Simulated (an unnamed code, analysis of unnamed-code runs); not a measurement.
# V_Br (0) in a 64-atom cell of LiBr (Fm-3m)

Aim: the structure, spin and electronic states of V_Br in LiBr (Fm-3m) with charge 0. The model is a cell of 64 host atoms with 1 Br taken out.

Calculated with the unnamed code; plane-wave PAW DFT, PBE; relaxation and single points of a defect supercell.

## (1) The starting structure

The cell holds 63 atoms: 32 Li and 31 Br. Its edges and angles: a = 11.018 Å, b = 11.018 Å, c = 11.018 Å, α = 90.0°, β = 90.0°, γ = 90.0°. It derives from LiBr (space group Fm-3m). Nearest the centre at fractional (0.250, 0.500, 0.500): Li28 at 2.75 Å, Li27 at 2.75 Å, Li12 at 2.75 Å, Li19 at 2.75 Å, Li25 at 2.75 Å, Li56 at 2.75 Å, Br24 at 3.90 Å, Br16 at 3.90 Å.

Structure file:

```xyz
63
Lattice="11.0178 0.0000 0.0000 0.0000 11.0178 0.0000 0.0000 0.0000 11.0178" Properties=species:S:1:pos:R:3 pbc="T T T"
Li    0.0000    0.0000    0.0000
Li    0.0000    2.7544    2.7544
Li    2.7544    0.0000    2.7544
Li    2.7544    2.7544    0.0000
Br    0.0000    0.0000    2.7544
Br    0.0000    2.7544    0.0000
Br    2.7544    0.0000    0.0000
Br    2.7544    2.7544    2.7544
Li    0.0000    0.0000    5.5089
Li    0.0000    2.7544    8.2633
Li    2.7544    0.0000    8.2633
Li    2.7544    2.7544    5.5089
Br    0.0000    0.0000    8.2633
Br    0.0000    2.7544    5.5089
Br    2.7544    0.0000    5.5089
Br    2.7544    2.7544    8.2633
Li    0.0000    5.5089    0.0000
Li    0.0000    8.2633    2.7544
Li    2.7544    5.5089    2.7544
Li    2.7544    8.2633    0.0000
Br    0.0000    5.5089    2.7544
Br    0.0000    8.2633    0.0000
Br    2.7544    5.5089    0.0000
Br    2.7544    8.2633    2.7544
Li    0.0000    5.5089    5.5089
Li    0.0000    8.2633    8.2633
Li    2.7544    5.5089    8.2633
Li    2.7544    8.2633    5.5089
Br    0.0000    5.5089    8.2633
Br    0.0000    8.2633    5.5089
Br    2.7544    8.2633    8.2633
Li    5.5089    0.0000    0.0000
Li    5.5089    2.7544    2.7544
Li    8.2633    0.0000    2.7544
Li    8.2633    2.7544    0.0000
Br    5.5089    0.0000    2.7544
Br    5.5089    2.7544    0.0000
Br    8.2633    0.0000    0.0000
Br    8.2633    2.7544    2.7544
Li    5.5089    0.0000    5.5089
Li    5.5089    2.7544    8.2633
Li    8.2633    0.0000    8.2633
Li    8.2633    2.7544    5.5089
Br    5.5089    0.0000    8.2633
Br    5.5089    2.7544    5.5089
Br    8.2633    0.0000    5.5089
Br    8.2633    2.7544    8.2633
Li    5.5089    5.5089    0.0000
Li    5.5089    8.2633    2.7544
Li    8.2633    5.5089    2.7544
Li    8.2633    8.2633    0.0000
Br    5.5089    5.5089    2.7544
Br    5.5089    8.2633    0.0000
Br    8.2633    5.5089    0.0000
Br    8.2633    8.2633    2.7544
Li    5.5089    5.5089    5.5089
Li    5.5089    8.2633    8.2633
Li    8.2633    5.5089    8.2633
Li    8.2633    8.2633    5.5089
Br    5.5089    5.5089    8.2633
Br    5.5089    8.2633    5.5089
Br    8.2633    5.5089    5.5089
Br    8.2633    8.2633    8.2633
```

Known beforehand: the electronic dielectric constant, 3.56, and the static one, 12.63, from a response run on this crystal (DFPT, PBEsol) at that run's own cell.

The cell's shortest repeat is 11.0 Å.

The total moment is held at 1 μB.

## (2) Relaxation, PBE

Each atom starts 0.05 Å or so off its site in a random direction: a symmetric start keeps its symmetry, and would miss off-centre moves and Jahn–Teller distortions. Forces are taken at the zone centre alone. The electron count is odd, so at least one spin is unpaired; this run locks the moment at 1 μB.

q0_M1.relax_smeared/input.yaml reads:

```yaml
crystal:
  lattice:
    - [5.50888044, 0.0, 0.0]
    - [0.0, 5.50888044, 0.0]
    - [0.0, 0.0, 5.50888044]
  atoms:
    - { symbol: Li, position: [0.0, 0.0, 0.0] }
    - { symbol: Li, position: [0.0, 0.5, 0.5] }
    - { symbol: Li, position: [0.5, 0.0, 0.5] }
    - { symbol: Li, position: [0.5, 0.5, 0.0] }
    - { symbol: Br, position: [0.0, 0.0, 0.5] }
    - { symbol: Br, position: [0.0, 0.5, 0.0] }
    - { symbol: Br, position: [0.5, 0.0, 0.0] }
    - { symbol: Br, position: [0.5, 0.5, 0.5] }
  supercell: [2, 2, 2]
  defects: [{ vacancy: 30 }]
basis:
  ecutwfc: 420
  xc_grid: 2
hamiltonian:
  xc: pbe
kpoints:
  mp_grid: { grid: [1, 1, 1] }
magnetization:
  spin_polarized: true
  initial_magnetization: 1
  spin_locking: { lock_magnetization: hard }
scf:
  occupations: { method: fermi_dirac, width: 0.01 }
  max_iter: 80
output:
  forces: true
  charged_corrections: { epsilon: 3.56, static_epsilon: 12.63 }
relax:
  f_tol: 0.01
  max_steps: 80
  random_displacement: { amplitude: 0.05, seed: 7 }
checkpoint:
  write: "../q0_M1.relax_smeared.run"
  compress: false
  write_wavefunctions: true
  write_every: 100000
```

Run with:

```sh
> dft run input.yaml --threads 4 --pin off --max-ram 7536MiB --backend cpu --events-out ev --progress --plain --runs-dir out
```

Numbers of over 12 decimals in the logs are rounded to 6 here.

Output:

```text
[... repeated set-up lines and file paths are left out, and long positions are rounded to six places ...]
Engine: dft, x86_64-unknown-linux-gnu
Pseudopotentials: kind: paw
Pseudopotential: Li, paw, valence charge 3, recommended cutoff 420 eV (normal), Li.paw
Pseudopotential: Br, paw, valence charge 7, recommended cutoff 420 eV (normal), Br.paw
Functional definition: PBE
  parameter kappa = 0.804
  parameter beta = 0.066725
  exchange = pbe_x(kappa = kappa, mu = beta*pi^2/3)
  correlation = pbe_c(beta = beta)
Crystal: 63 atoms, lattice volume = 1337.458 Å³
Basis set: ecut = 420 eV, 26001 PW (Γ), exchange–correlation on 150×150×150 points (8 copies of the dense FFT grid, shifted against one another)
Bands: 220, of which v1, the nominal top of the filled ones, is band 157 counted from 1 (156 counted from 0)
Symmetry: 1 space group operations
k-points: 1
Non-local potential: Li, projectors of the file, l = 0: 3, l = 1: 2, l = 2: 1
Non-local potential: Br, projectors of the file, l = 0: 2, l = 1: 2, l = 2: 2
PAW form: soft (Blöchl's): semilocal exchange-correlation on the pseudo side does not see the compensation charge
PAW one-centre angular grid: Li, 110 points (default); XC on 64 Gauss nodes
PAW one-centre angular grid: Br, 110 points (default); XC on 64 Gauss nodes
Initial density: superposition of atomic densities (chi_scale 0.1, normalization cell, long waves kept (reshape's long-wave potential 0.17 eV rms))
Starting moments: Σ|m| = 1 μB on 63 of 63 sites
Initial wavefunctions: pseudopotential atomic-orbital guess
Functional: x = pbe(κ = 0.804, μ = 0.219515), c = pbe(β = 0.066725)
iter 1 solved again at ethr=1.82e-3 eV; its pass at ethr=3.10e-3 eV (dr2=5.70e0 eV) is discarded
SCF iter   1: F=—  HF=-92923.978272 eV  |F-HF|=—  |Δ(HF+E_count)|=         —  Δρ=1.23e-2 (↑1.04e-2 ↓1.23e-2)  dr2=5.73e0  dr2_m=3.71e-2  M=1.000 μB ∫|m|=1.004 μB  β_m=0.30  ethr=1.82e-3  ⟨swp⟩=25.5  Hψ=6139  notcnv=0  defer=3
preconditioner: auto → Resta (q_TF=auto, 2.142 Å⁻¹)  ε∞=3.7  [insulator: Δε(μ)=1.577 eV  Ē_g=8.451 eV  σ=0.010 eV  W_gap=1.00  n_scr=250 (ndim 8)  ℏωp=13.9 eV  f_vac=0.000  D(μ)=0.00/eV (n_scr^D=0)  ε∞_Penn≈3.7]
spin=Collinear: Resta preconditioning applied to the charge; magnetization (m = ρ↑ − ρ↓) channel mixes plain (no charge-response kernel on spin).
SCF iter   2: F=—  HF=-92923.501290 eV  |F-HF|=—  |Δ(HF+E_count)|=   4.77e-1  Δρ=8.96e-3 (↑7.64e-3 ↓8.96e-3)  dr2=3.13e0  dr2_m=2.02e-2  M=1.000 μB ∫|m|=1.009 μB  β_m=0.65  ethr=1.82e-3  ⟨swp⟩=2.0  Hψ=510  notcnv=0  defer=97
SCF iter   3: F=—  HF=-92922.998331 eV  |F-HF|=—  |Δ(HF+E_count)|=   5.03e-1  Δρ=9.10e-4 (↑9.03e-4 ↓9.10e-4)  dr2=6.59e-2  dr2_m=4.24e-5  M=1.000 μB ∫|m|=1.031 μB  β_m=0.82  ethr=1.00e-3  ⟨swp⟩=3.0  Hψ=521  notcnv=0  defer=115
SCF iter   4: F=—  HF=-92923.039301 eV  |F-HF|=—  |Δ(HF+E_count)|=   4.10e-2  Δρ=1.90e-4 (↑1.77e-4 ↓1.90e-4)  dr2=1.89e-3  dr2_m=6.12e-6  M=1.000 μB ∫|m|=1.030 μB  β_m=0.91  ethr=2.10e-5  ⟨swp⟩=3.5  Hψ=621  notcnv=0  defer=118
SCF iter   5: F=—  HF=-92923.040914 eV  |F-HF|=—  |Δ(HF+E_count)|=   1.61e-3  Δρ=3.77e-5 (↑3.63e-5 ↓3.77e-5)  dr2=9.62e-5  dr2_m=1.57e-7  M=1.000 μB ∫|m|=1.031 μB  β_m=0.96  ethr=6.05e-7  ⟨swp⟩=2.5  Hψ=643  notcnv=0  defer=118
SCF iter   6: F=—  HF=-92923.040966 eV  |F-HF|=—  |Δ(HF+E_count)|=   5.18e-5  Δρ=7.14e-6 (↑7.14e-6 ↓6.89e-6)  dr2=3.03e-6  dr2_m=2.80e-8  M=1.000 μB ∫|m|=1.031 μB  β_m=0.98  ethr=3.07e-8  ⟨swp⟩=2.5  Hψ=686  notcnv=0  defer=118
SCF iter   7: F=-92923.040966 eV  HF=-92923.040966 eV  |F-HF|=1.15e-8  |Δ(HF+E_count)|=   3.73e-7  Δρ=1.53e-6 (↑1.51e-6 ↓1.53e-6)  dr2=2.46e-7  dr2_m=2.47e-10  M=1.000 μB ∫|m|=1.031 μB  ethr=7.99e-10  ⟨swp⟩=4.0  Hψ=1166  notcnv=0
SCF 1 converged in 7 iterations: F = -92923.040966 eV  dr2 = 2.46e-7
  greatest PAW one-centre occupation: 1.000 electrons in one spin orbital (limit 2), on the Li atom at site 42 (counted from 0), in its partial waves of l = 0
relax step   1: F+E_penalty+E_count = -92923.04096615 eV  Δ(F+E_penalty+E_count) = +0.000e0 eV  max|allowed force component| = 2.064e-1 eV/Å  Δτ_max = 0.0000 Å  (7 SCF iters, dr2 threshold 2.50e-6 eV, accepted)
[... the SCF cycles and remarks between the steps are left out from here to the last step ...]
relax step   2: F+E_penalty+E_count = -92922.86114714 eV  Δ(F+E_penalty+E_count) = +1.798e-1 eV  max|allowed force component| = 3.492e-1 eV/Å  Δτ_max = 0.1843 Å  (6 SCF iters, dr2 threshold 2.66e-6 eV, rejected (line search))
SCF iter   1: F=—  HF=-92923.136779 eV  |F-HF|=—  |Δ(HF+E_count)|=         —  Δρ=2.45e-3 (↑2.10e-3 ↓2.45e-3)  dr2=1.90e-1  dr2_m=7.90e-4  M=1.000 μB ∫|m|=1.043 μB  β_m=0.30  ethr=4.14e-4  ⟨swp⟩=6.5  Hψ=1461  notcnv=0  defer=73
SCF iter   2: F=—  HF=-92923.147666 eV  |F-HF|=—  |Δ(HF+E_count)|=   1.09e-2  Δρ=1.76e-3 (↑1.49e-3 ↓1.76e-3)  dr2=9.01e-2  dr2_m=4.30e-4  M=1.000 μB ∫|m|=1.039 μB  β_m=0.64  ethr=6.07e-5  ⟨swp⟩=2.0  Hψ=515  notcnv=0  defer=117
SCF iter   3: F=—  HF=-92923.169809 eV  |F-HF|=—  |Δ(HF+E_count)|=   2.21e-2  Δρ=1.93e-4 (↑1.72e-4 ↓1.93e-4)  dr2=1.51e-3  dr2_m=4.20e-6  M=1.000 μB ∫|m|=1.033 μB  β_m=0.75  ethr=2.88e-5  ⟨swp⟩=2.5  Hψ=522  notcnv=0  defer=117
SCF iter   4: F=—  HF=-92923.170002 eV  |F-HF|=—  |Δ(HF+E_count)|=   1.93e-4  Δρ=3.71e-5 (↑3.44e-5 ↓3.71e-5)  dr2=6.42e-5  dr2_m=4.24e-7  M=1.000 μB ∫|m|=1.032 μB  β_m=0.83  ethr=4.82e-7  ⟨swp⟩=2.5  Hψ=546  notcnv=0  defer=117
SCF iter   5: F=—  HF=-92923.169016 eV  |F-HF|=—  |Δ(HF+E_count)|=   9.86e-4  Δρ=1.10e-5 (↑1.00e-5 ↓1.10e-5)  dr2=5.71e-6  dr2_m=5.01e-8  M=1.000 μB ∫|m|=1.032 μB  β_m=0.92  ethr=2.05e-8  ⟨swp⟩=2.0  Hψ=617  notcnv=0  defer=117
SCF iter   6: F=—  HF=-92923.169019 eV  |F-HF|=—  |Δ(HF+E_count)|=   3.58e-6  Δρ=1.58e-6 (↑1.57e-6 ↓1.58e-6)  dr2=2.33e-7  dr2_m=8.84e-10  M=1.000 μB ∫|m|=1.032 μB  β_m=0.96  ethr=1.82e-9  ⟨swp⟩=2.0  Hψ=511  notcnv=0  defer=117
SCF iter   7: F=-92923.169019 eV  HF=-92923.169019 eV  |F-HF|=4.98e-9  |Δ(HF+E_count)|=   6.84e-8  Δρ=3.81e-7 (↑3.42e-7 ↓3.81e-7)  dr2=1.16e-8  dr2_m=1.82e-10  M=1.000 μB ∫|m|=1.033 μB  ethr=3.19e-11  ⟨swp⟩=4.0  Hψ=1146  notcnv=0
SCF 3 converged in 7 iterations: F = -92923.169019 eV  dr2 = 1.16e-8
relax step   3: F+E_penalty+E_count = -92923.16901915 eV  Δ(F+E_penalty+E_count) = -1.281e-1 eV  max|allowed force component| = 6.742e-3 eV/Å  Δτ_max = 0.0732 Å  (7 SCF iters, accepted)
NSCF: frozen V_eff on 1 k-points
the band table was solved once a step of the walk had ended and its energy, with any forces and stress, was formed, with the checks that follow a solve (2350 applications of the Hamiltonian). They found nothing against the state; [...]
SCF converged after 7 iterations
Stability checked in part: among states of this total moment the steps that led to this state did not find it unstable. No probe was made; neither looks for a lower state of another moment (fixed_total_moment; see scf.lower_state_search)
Magnetization: 1.0000 μB (157.0000 up, 156.0000 down)
Absolute magnetization: 1.0339 μB (∫|ρ↑−ρ↓|, with the PAW one-centre terms)
Spin contamination: 0.0010 ħ² per cell (⟨S²⟩ above its minimum at these occupations)
Per-site moments (μB) at R_I (Å): [(0.000485396, 1.133349), (0.00016886, 1.133035), (0.00242892, 1.132997), [... 60 left out ...]
Free energy (F): -92923.169019 eV
Harris-Foulkes:  -92923.169019 eV  (|F-HF|=4.98e-9)
Internal energy: -92923.169019 eV  (E = F + TS)
E sigma→0 (E₀):  -92923.169019 eV
Fermi energy:    5.763448 (↑ 6.136333, ↓ 3.986958) eV
--- Per-component energies (eV) ---
  E_band       = -3314.456665
  E_kinetic    = 4844.656010
  E_local      = -10185.083027  (includes V_loc(G=0)·N_el)
  E_nonlocal   = 1117.088884
  E_hartree    = 2677.761841
  E_xc         = -8563.543061
  E_vxc        = -3679.551123  (∫ρ·V_xc dr)
  E_paw        = -70317.238695  (= ΣΔE_a)
  E_vpaw       = -767.092855  (= ΣTr[D̂ρ^β])
  E_aug_tail   = 0.000020  (compensation charges beyond the density's cutoff)
  E_ewald      = -12496.810991
  E_smearing   = -0.000000  (= −TS)
  E_closure    = -0.000000  (closes the sum)
  Σ components = -92923.169019   (vs F -92923.169019, Δ=0.00e0)
--- Forces (eV/Å), atoms counted from 1 ---
  atom   1  Li    -0.00000008     0.00362705     0.00216250
  atom   2  Li    -0.00160155     0.00011903     0.00402961
  [... 5 atoms left out ...]
  atom   8  Br    -0.00163163     0.00042428    -0.00544032
  [... 3 atoms left out ...]
  atom  12  Li     0.00050243     0.00387642     0.00098910
  [... 1 atom left out ...]
  atom  14  Br    -0.00206981    -0.00270191    -0.00280763
  [... 4 atoms left out ...]
  atom  19  Li    -0.00408427    -0.00297786     0.00308874
  [... 4 atoms left out ...]
  atom  24  Br     0.00085823     0.00243705     0.00120113
  atom  25  Li    -0.00054600     0.00036740    -0.00127825
  [... 1 atom left out ...]
  atom  27  Li    -0.00159582     0.00140763    -0.00345680
  atom  28  Li    -0.00254845     0.00164547     0.00093323
  [... 2 atoms left out ...]
  atom  31  Br     0.00384485     0.00130782     0.00617971
  [... 24 atoms left out ...]
  atom  56  Li     0.00058238     0.00180283     0.00132359
  [... 7 atoms left out ...]
  max |Σ_I F_I| component: 5.56e-5 eV/Å
--- Band table (eV) ---
  k-point 0 ↑: bands = ["-42.6053", "-42.6048", "-42.6045", "-42.6044", [... 212 left out ...] "10.3873", "10.3876", "10.4208", "10.4213"]
  k-point 0 ↓: bands = ["-42.6038", "-42.6033", "-42.6031", "-42.6030", [... 212 left out ...] "10.3973", "10.3975", "10.4260", "10.4265"]
--- Relaxed structure (3 steps of the walk, 2 accepted, 0 SCFs on fresh bases) ---
  F+E_penalty+E_count = -92923.16901915 eV   max|allowed force component| = 6.742e-3 eV/Å
  atoms:
    - { symbol: Li, position: [0.000996, -0.001067, -0.000353] }
    - { symbol: Li, position: [0.001280, 0.249837, 0.249955] }
    [... 5 atoms left out ...]
    - { symbol: Br, position: [0.250566, 0.251517, 0.252257] }
    [... 3 atoms left out ...]
    - { symbol: Li, position: [0.250273, 0.249140, 0.499746] }
    [... 1 atom left out ...]
    - { symbol: Br, position: [0.002356, 0.251563, 0.499907] }
    [... 4 atoms left out ...]
    - { symbol: Li, position: [0.251014, 0.499733, 0.250403] }
    [... 4 atoms left out ...]
    - { symbol: Br, position: [0.250333, 0.747373, 0.251762] }
    - { symbol: Li, position: [0.001544, 0.499345, 0.500200] }
    [... 1 atom left out ...]
    - { symbol: Li, position: [0.250345, 0.499414, 0.749571] }
    - { symbol: Li, position: [0.250629, 0.747792, 0.499607] }
    [... 2 atoms left out ...]
    - { symbol: Br, position: [0.250120, 0.747455, 0.747507] }
    [... 24 atoms left out ...]
    - { symbol: Li, position: [0.499645, 0.499112, 0.499722] }
    [... 7 atoms left out ...]
```

Wall time 19 s (4 threads of Intel Xeon 6975P-C (Granite Rapids), shared host); peak memory 2 GiB.

Step by step:

| step | energy less that of the first step (eV) | largest force component (eV/Å) |
| --- | --- | --- |
| 1 | 0.0000 | 0.2064 |
| 2 | 0.1798 | 0.3492 |
| 3 | -0.1281 | 0.0067 |

Relaxation step 2 was tried and not accepted.

The atoms that moved most (Å, from the sites as typed, ahead of the random displacement, the mean shift of all atoms taken out):

| atom | dx | dy | dz | length |
| --- | --- | --- | --- | --- |
| Br16 | -0.001 | 0.026 | -0.027 | 0.037 |
| Br60 | -0.025 | 0.003 | -0.024 | 0.035 |
| Br8 | 0.002 | 0.023 | 0.026 | 0.035 |
| Br45 | -0.023 | 0.026 | 0.000 | 0.035 |
| Br31 | -0.003 | -0.022 | -0.026 | 0.034 |
| Br61 | -0.023 | -0.025 | 0.001 | 0.034 |
| Br29 | 0.025 | 0.000 | -0.022 | 0.033 |
| Br30 | 0.023 | -0.023 | -0.001 | 0.033 |

The largest force component ends at 0.0067 eV/Å, within the tolerance of 0.01 eV/Å. The energy fell by 0.13 eV, counted from the randomly displaced start.

Neighbours of the ideal centre at the end:

| atom | distance (Å) |
| --- | --- |
| Li28 | 2.730 |
| Li25 | 2.737 |
| Li27 | 2.750 |
| Li19 | 2.750 |
| Li56 | 2.751 |
| Li12 | 2.764 |
| Br30 | 3.855 |
| Br31 | 3.856 |
| Br29 | 3.858 |
| Br61 | 3.861 |
| Br21 | 3.861 |
| Br24 | 3.861 |
| Br16 | 3.862 |
| Br60 | 3.862 |
| Br14 | 3.865 |
| Br8 | 3.866 |

[end of part 1 of 2]

[Logs are printed without paths, hosts, clocks, repeated set-up lines and the standing remarks that a program may print on its own settings, such as how far it seeks lower states.]

[Hosts, paths, dates, database ids (printed as entryN), source tags and the programs' standing remarks are cut or masked in the printed files.]

[A defect's name tells the site on which it was built; relaxed atoms can leave that site.]

[For some hosts the program warned that the k-mesh of the response run may be too coarse for force constants and the static dielectric constant; such warnings are not shown here.]
